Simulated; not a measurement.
# MgI2 (layers cut from the bulk crystal): band gap by G0W0 on PBE

How far does one-shot GW move the PBE gap of MgI2 (layers cut from the bulk crystal)?

Main program and level: unnamed code; PBE, then G0W0 on it, plane waves, PAW.

Most raw output is cut from this account.

## 1. The structure

The cell holds 3 atoms: 2 I and 1 Mg. Its edges and angles: a = 4.140 Å, b = 4.140 Å, c = 34.100 Å, α = 90.0°, β = 90.0°, γ = 120.0°. It derives from MgI2. Vacuum lies along c.

The start is a generated structure, not a measured one. At the settings of the band run the largest force is still 0.09 eV/Å. Spin-orbit coupling is left out unless a step names it. The Coulomb interaction is cut off across the vacuum.

## 2. Relaxing the structure

The structure is relaxed first.

This step: DFT, PBE-D3(BJ), plane waves, PAW; PAW set soft_1.

File input.yaml:

```yaml
crystal:
  lattice:
    - [4.14, 0.0, 0.0]
    - [-2.07, 3.5853451717, 0.0]
    - [0.0, 0.0, 34.1]
  atoms:
    - { symbol: I, position: [0.66666667, 0.33333333, 0.4495601141] }
    - { symbol: Mg, position: [0.0, 0.0, 0.5] }
    - { symbol: I, position: [0.33333333, 0.66666667, 0.5504398859] }
  periodic: [true, true, false]
kpoints:
  mp_grid: { grid: [6, 6, 1] }
hamiltonian:
  xc: pbe
  dispersion: d3bj
  pseudopotentials: { kind: paw, paw: { folder: soft_1 } }
scf:
  occupations: { method: fermi_dirac, width: 0.02 }
relax:
  f_tol: 0.01
  max_steps: 100
  cell: {}
```

Started as:

```console
dft run input.yaml --threads 3 --pin off --max-ram 92160MiB --backend cuda --events-out ev --progress --plain --runs-dir out --devices 1 --max-vram 13GiB
```

It took 20 s on 1 × NVIDIA H100 80GB HBM3 (shared by 6 runs) with 3 threads of AMD EPYC 7R13 (Zen 3), shared host; peak memory 1 GiB; 35 s of CPU time.

Relaxation path:

```tsv
step	energy less that of the first step (eV)	largest force component (eV/Å)	volume (Å³)
1	0.0000	0.2016	506.16
2	-0.0041	0.1408	508.17
3	-0.0084	0.0063	506.25
4	-0.0085	0.0031	505.49
5	-0.0085	0.0001	504.50
6*	-0.0085	0.0001	504.50
```

Relaxation steps marked * repeat the geometry before them on a plane-wave basis chosen anew for their cell, so energy and pressure can jump there.

The run keeps the 12 symmetry operations that it works with, so distortions that break them were not tested.

```tsv
cell as run	before	after	change
a (Å)	4.140	4.133	-0.2 %
b (Å)	4.140	4.133	-0.2 %
```

The atoms that moved most (Å, along periodic axes as changes of fractional coordinates times the final cell, across vacuum about the mean position):

```tsv
atom	dx	dy	dz	length
I1	0.000	0.000	0.039	0.039
I3	0.000	0.000	-0.039	0.039
```

Final coordinates:

```xyz
3
Lattice="4.1332 0.0000 0.0000 -2.0666 3.5795 0.0000 0.0000 0.0000 34.1000" Properties=species:S:1:pos:R:3
I     2.0666    1.1932   15.3687
Mg    0.0000    0.0000   17.0500
I     0.0000    2.3863   18.7313
```

The program's warnings for this run: band table not solved further.

## 3. The PBE band structure

Levels along a band path and on the mesh show where this functional puts the band edges.

This step: DFT, PBE, plane waves, PAW; PAW set soft_1.

The cell differs from the one that the last finished run ended in (c 34.100 → 29.900 Å).

File input.yaml:

```yaml
crystal:
  lattice:
    - [4.1332292702, 0.0, 0.0]
    - [-2.0666146351, 3.5794815476, 0.0]
    - [0.0, 0.0, 29.9]
  atoms:
    - { symbol: I, position: [0.6666666667, 0.3333333333, 0.4437708976] }
    - { symbol: Mg, position: [0.0, 0.0, 0.5] }
    - { symbol: I, position: [0.3333333333, 0.6666666667, 0.5562291024] }
  periodic: [true, true, false]
kpoints:
  mp_grid: { grid: [6, 6, 1] }
  band_path:
    path:
      - [0, 0, 0]
      - [0.5, 0, 0]
      - [0.3333333333333, 0.3333333333333, 0]
      - [0, 0, 0]
    npoints: 10
hamiltonian:
  xc: pbe
  pseudopotentials: { kind: paw, paw: { folder: soft_1 } }
scf:
  occupations: { method: fermi_dirac, width: 0.02 }
  n_extra_bands: 5
output:
  eigenvalues: true
  forces: true
  stress: true
  write_density: true
  write_potential: true
  elf: true
  volumetric_format: npy
```

Run time: 7 s. Hardware: 1 × NVIDIA H100 80GB HBM3 (shared by 6 runs) with 3 threads; peak memory 1.1 GiB.

This step gave:

- filled bands: 22
- gap: 3.640 eV
- valence top at: Γ
- conduction bottom at: M
- least direct gap: 4.085 eV
- cell height: 29.9 Å
- thickness between outer atoms: 3.363 Å
- ionisation potential (top face): 6.345 eV
- electron affinity (top face): 2.705 eV

Over mesh and path the gap is 3.640 eV, from k = Γ to k = (0.500, 0.000, 0.000). The least direct gap found is 4.085 eV, at k = Γ.

Electronic bands along the path, in eV, zero at the top of the highest nominally filled band:

```tsv
point	band 19	band 20	band 21	band 22	band 23	band 24	band 25	band 26
Γ	-0.27	-0.27	0.00	0.00	4.09	4.95	5.96	6.03
halfway	-1.32	-0.80	-0.60	-0.22	4.54	5.51	6.08	6.68
M	-1.43	-1.17	-0.76	-0.47	3.64	5.46	5.62	6.53
halfway	-1.85	-1.52	-0.85	-0.70	4.19	6.21	6.24	6.75
K	-2.47	-1.98	-0.82	-0.82	4.42	6.40	6.40	8.04
halfway	-1.69	-0.82	-0.76	-0.46	4.83	5.96	6.11	6.78
Γ	-0.27	-0.27	0.00	0.00	4.09	4.95	5.96	6.03
```

Valence density in the ca plane at fractional y = 0.000, with atoms of Mg within 0.2 Å of it. It is the smooth field of the valence electrons, not physical close to the nuclei.

Ten steps, logarithmic in the rise over the least value, from '0' (0 e/Å³) to '9' (21 e/Å³), each cell a mean:
```
00000000000000000000000588500000000000000000
00000000000000000000000134100000000000000000
00000000000000000000111000011100000000000000
00000000000000000011111000011111000000000000
00000000000000000011211100011211000000000000
00000000000000000011211100111211000000000000
00000000000000000011111000011111000000000000
00000000000000000001111000011110000000000000
00000000000000000000000111100000000000000000
00000000000000000000000367300000000000000000
00000000000000000000001699610000000000000000
```
Columns run along c (16.0 Å, from fractional 0.20 to 0.74 of the cell), rows up along a (4.1 Å). Atoms in or near the plane, at fractional coordinates: Mg at (0.50, 0.00).

ELF in the ca plane at fractional y = 0.000, with atoms of Mg within 0.2 Å of it. It is the smooth field of the valence electrons, not physical close to the nuclei.

Ten even steps from '0' (0.00) to '9' (0.75), each cell a mean:
```
00000000000000000000110333301100000000000000
00000000000000000112331122113321100000000000
00000000000000012456776200267765421000000000
00000000000000125789998522589998752100000000
00000000000000147999999522589999974200000000
00000000000000247999999522589999974200000000
00000000000000136899998522589999863100000000
00000000000000013578897411478887531000000000
00000000000000001234553111135543210000000000
00000000000000000001120244202110000000000000
00000000000000000000000322400000000000000000
```
Columns run along c (16.0 Å, from fractional 0.20 to 0.74 of the cell), rows up along a (4.1 Å). Atoms in or near the plane, at fractional coordinates: Mg at (0.50, 0.00).

## 4. One-shot GW

G0W0 replaces the xc potential by a self-energy built once from the orbitals of the start. Levels are corrected in the window of bands that the input names, at points of the mesh.

This step: G0W0 on PBE, plane waves, PAW; PAW set soft_1.

input.yaml, the sections that differ from step 3:

```yaml
kpoints:
  mp_grid: { grid: [6, 6, 1] }
scf:
  occupations: { method: fixed }
  convergence: { dr2_threshold: 1.0e-10 }
gw:
  n_empty_bands: 526
  ecut_chi: 65.0
  qp_bands: [v2, c2]
  qp_kpoints: band_edges
  screening: { model: contour_deformation }
# crystal, hamiltonian: as in step 3
# output: removed
```

Wall time 48 s (1 × NVIDIA H100 80GB HBM3 (shared by 6 runs) with 3 threads); peak memory 2.2 GiB; 79 s of CPU time.

This step gave:

| Property | Result |
| --- | --- |
| bands summed | 548 |
| plane waves in the screening matrix | 537 |
| q-points in the mesh | 36 |
| G0W0 gap over the corrected points | 5.825 eV |
| k of the valence top | 0, 0, 0 |
| k of the conduction bottom | 0, -0.5, 0 |
| starting gap on the mesh | 3.640 eV |
| Z at the valence top | 0.8003 |
| Z at the conduction bottom | 0.8237 |
| least direct G0W0 gap over the corrected points | 6.275 eV |

Over 6 of 7 irreducible mesh points the G0W0 gap is 5.825 eV, from k = Γ to k = (0.000, -0.500, 0.000). The PBE gap of this run on the mesh is 3.640 eV. The two states that bound the G0W0 gap lie that far apart at the start, so the correction of the gap is 5.825 − 3.640 = +2.185 eV.

Labels follow the order of the start: v1 is the top filled band, c1 the lowest empty one; levels that stay degenerate share a row, the window can cut a multiplet, doubted levels are not marked in this list, bands outside the window were not corrected, and the list may be a part of the corrected levels. The levels before and after the correction (eV, zero at the valence-band top of each column):

```tsv
	conduction bottom	valence top
Kohn-Sham	3.64	0.00
G0W0	5.83	0.00
```

```tsv
	level	occupation	energy (eV)
Kohn-Sham	Γ v2-v1	2	0.000
Kohn-Sham	Γ c1	0	4.086
Kohn-Sham	Γ c2	0	4.946
Kohn-Sham	(0 -0.5 0) v2	2	-0.760
Kohn-Sham	(0 -0.5 0) v1	2	-0.473
Kohn-Sham	(0 -0.5 0) c1	0	3.640
Kohn-Sham	(0 -0.5 0) c2	0	5.459
G0W0	Γ v2-v1	2	0.000
G0W0	Γ c1	0	6.275
G0W0	Γ c2	0	7.074
G0W0	(0 -0.5 0) v2	2	-0.902
G0W0	(0 -0.5 0) v1	2	-0.536
G0W0	(0 -0.5 0) c1	0	5.825
G0W0	(0 -0.5 0) c2	0	7.594
```

The parts of the quasiparticle energy for the two states that bound the G0W0 gap, in eV on the run's own scale (QP = start + Σx + Σc − Vxc, with Σc at the quasiparticle energy):

```tsv
edge	k	band	start	Σx	Σc	Vxc	Z	QP
valence top	Γ	21	−6.345	−17.746	1.474	−15.042	0.800	−7.575
conduction bottom	(0.000, -0.500, 0.000)	23	−2.705	−6.320	−3.000	−10.275	0.824	−1.750
```

## 5. Spin-orbit coupling

This run has two-component orbitals with spin-orbit coupling.

This step: DFT, PBE with spin-orbit coupling, plane waves, PAW; PAW set soft_1.

File input.yaml:

```yaml
crystal:
  lattice:
    - [4.1332292702, 0.0, 0.0]
    - [-2.0666146351, 3.5794815476, 0.0]
    - [0.0, 0.0, 29.9]
  atoms:
    - { symbol: I, position: [0.6666666667, 0.3333333333, 0.4437708976] }
    - { symbol: Mg, position: [0.0, 0.0, 0.5] }
    - { symbol: I, position: [0.3333333333, 0.6666666667, 0.5562291024] }
  periodic: [true, true, false]
kpoints:
  mp_grid: { grid: [6, 6, 1] }
  band_path:
    path: [[0.0, 0.0, 0.0], [0.5, 0.0, 0.0], [0.3333333333, 0.3333333333, 0.0]]
    npoints: 1
hamiltonian:
  xc: pbe
  pseudopotentials: { kind: paw_fr, paw: { folder: soft_1 } }
scf:
  occupations: { method: fixed }
  n_extra_bands: 10
magnetization:
  noncollinear: true
  spin_orbit: true
output:
  eigenvalues: true
  forces: true
  stress: true
```

It took 9.4 s on 1 × NVIDIA H100 80GB HBM3 (shared by 6 runs) with 3 threads; peak memory 1.1 GiB; 14 s of CPU time.

This step gave:

```
gap                             : 3.286 eV
valence top at                  : Γ
conduction bottom at            : M
least direct gap                : 3.733 eV
cell height                     : 29.9 Å
thickness between outer atoms   : 3.363 Å
ionisation potential (top face) : 5.980 eV
electron affinity (top face)    : 2.694 eV
```

Over mesh and listed points the gap is 3.286 eV, from k = Γ to k = (0.500, 0.000, 0.000). The least direct gap found is 3.733 eV, at k = Γ. PBE+SOC against PBE: 3.286 − 3.640 = −0.354 eV, with the same mesh, set of files (read in its fully relativistic form for the spin-orbit run) and cutoff, and both edges at the same k points. The spin-orbit run sees mesh and listed points alone, so its gap is an upper bound: the coupling can move an edge off these points, and the change over the zone, its sign included where it is small, is not known.

## 6. The runs together

Each gap is the least one over the points named; times are wall times on shared hosts, not benchmarks. A G0W0 time includes the run's own self-consistent start. Runs with listed points see these and the mesh alone, so an edge that moves elsewhere is missed. Rows marked * are further runs, not shown as steps, whose inputs differ from the G0W0 step on the same start in the columns given; solver thresholds can differ too. Symmetry makes (0.500, 0.000, 0.000) and (0.000, -0.500, 0.000) one point.

```tsv
level	mesh	files, cutoff	bands summed, screening	points	gap (eV)	valence top	conduction bottom	least direct gap (eV)	time
PBE	6×6×1	soft_1 PAW, 420 eV	-	mesh and path	3.640	Γ	(0.500, 0.000, 0.000)	4.085	7 s
PBE+SOC	6×6×1	soft_1 PAW, 420 eV	-	mesh and listed points	3.286	Γ	(0.500, 0.000, 0.000)	3.733	9.4 s
G0W0@PBE*	6×6×1	soft_1 PAW, 420 eV	238, 36 eV	6 of 7 irreducible mesh points	5.700	Γ	(0.000, -0.500, 0.000)	6.090	27 s
G0W0@PBE	6×6×1	soft_1 PAW, 420 eV	548, 65 eV	6 of 7 irreducible mesh points	5.825	Γ	(0.000, -0.500, 0.000)	6.275	48 s
```

## 7. Results

```
PBE gap over mesh and path                       : 3.640 eV, from k = Γ to k = (0.500, 0.000, 0.000)
G0W0@PBE gap over 6 of 7 irreducible mesh points : 5.825 eV, from k = Γ to k = (0.000, -0.500, 0.000)
PBE+SOC gap over mesh and listed points          : 3.286 eV
GW settings                                      : 6×6×1 mesh, 526 empty bands, screening to 65 eV, PAW set soft_1 files
known limits                                     : finite bands, screening cutoff and k mesh; no spin-orbit coupling in G0W0; screening cutoff under 40 eV in some runs
```

What this shows: Over 6 of 7 irreducible mesh points the G0W0 gap is 5.825 eV, from k = Γ to k = (0.000, -0.500, 0.000). The PBE gap of this run on the mesh is 3.640 eV. The two states that bound the G0W0 gap lie that far apart at the start, so the correction of the gap is 5.825 − 3.640 = +2.185 eV. The valence state moves by −7.575 − (−6.345) = −1.230 eV and the conduction state by −1.750 − (−2.705) = +0.955 eV, on the run's own scale; with 238 bands the edge states move by −0.913 and +1.146 eV, so the split between the edges depends on the bands and cutoff. Both edges that PBE shows over mesh and path lie at k points where levels were corrected. Levels at other points were not corrected, so a lower G0W0 gap elsewhere in the zone is not ruled out. From 238 bands and 36 eV to 548 bands and 65 eV the gap moves by 5.825 − 5.700 = +0.125 eV; bands and screening cutoff rise together, so their parts are not told apart. Two runs can't test a law of convergence, so the limit is not known. PBE+SOC against PBE: 3.286 − 3.640 = −0.354 eV, with the same mesh, set of files (read in its fully relativistic form for the spin-orbit run) and cutoff, and both edges at the same k points. The spin-orbit run sees mesh and listed points alone, so its gap is an upper bound: the coupling can move an edge off these points, and the change over the zone, its sign included where it is small, is not known. What spin-orbit coupling does to the G0W0 levels was not computed, so no sum with the G0W0 gap is formed. The G0W0 runs are scalar-relativistic. No pair of G0W0 runs that differ in the mesh alone is shown (6×6×1 is a supercell whose nearest images lie 25 Å apart), so the error from the mesh is not known here. G0W0 is shown with one set of atomic data (soft_1 PAW), so the error from the files is not known here. A screening cutoff under 40 eV is crude: G0W0@PBE with 238 bands at 36 eV.

[Paths, hosts, dates, memory and timing lines, banners, echoed tables and standing remarks are left out of the program output.]

[Logs are printed without paths, hosts, clocks, repeated set-up lines and the standing remarks that a program may print on its own settings, such as how far it seeks lower states.]

[Runs of the session that timed out or met a known fault of the program may be left out.]

[Cells called generated may have been cut or substituted from an entry of the Crystallography Open Database or the Materials Project.]

[Hosts, paths, dates, database ids (printed as entryN), source tags and the programs' standing remarks are cut or masked in the printed files.]
